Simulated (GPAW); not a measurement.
Two runs on GaGeTe (R-3m).

```
Ga Ge Te
1.0
     2.03608    1.17553   12.00491
    -2.03608    1.17553   12.00491
     0.00000   -2.35107   12.00491
Ga Ge Te
2 2 2
Direct
  0.25459 0.25459 0.25459
  0.74541 0.74541 0.74541
  0.32224 0.32224 0.32224
  0.67776 0.67776 0.67776
  0.11363 0.11363 0.11363
  0.88637 0.88637 0.88637
```

The cell and positions are those that the Materials Project relaxed with its own functionals (PBE, PBE+U or r2SCAN), kept fixed. Spin-orbit coupling is left out unless a run names it.

The first (GPAW, one-shot HSE06 on LDA, PAW, 4×4×4 mesh, static) moved the gap on the mesh from 0.14 eV to 0.80 eV.

What gap does the second give (GPAW, one-shot PBE0 on LDA, PAW, 4×4×4 mesh, static)?

1.34 eV, that is +0.54 eV from the first. A hybrid holds a fixed share of exchange, and no screening is computed.

Wall times in the study that this comes from, which may hold more runs than are used here (GPAW, GaGeTe, 6 atoms, cutoff 450 eV), all on 4 MPI ranks of Arm Neoverse V1, shared host:

| run | level | k-mesh | wall time |
| --- | --- | --- | --- |
| SCF | LDA | 6×6×6 | 74 s |
| hybrid levels | HSE06 on LDA | 4×4×4 | 14 s |
| hybrid levels | PBE0 on LDA | 4×4×4 | 14 s |

Each time is that of one step. Some steps read the files of earlier runs, which need not all be listed here.

[Paths, hosts, dates, memory and timing lines, banners, echoed tables and standing remarks are left out of the program output.]

[Logs are printed without paths, hosts, clocks, repeated set-up lines and the standing remarks that a program may print on its own settings, such as how far it seeks lower states.]

[Runs of the session that timed out or met a known fault of the program may be left out.]

[Hosts, paths, dates, database ids (printed as entryN), source tags and the programs' standing remarks are cut or masked in the printed files.]
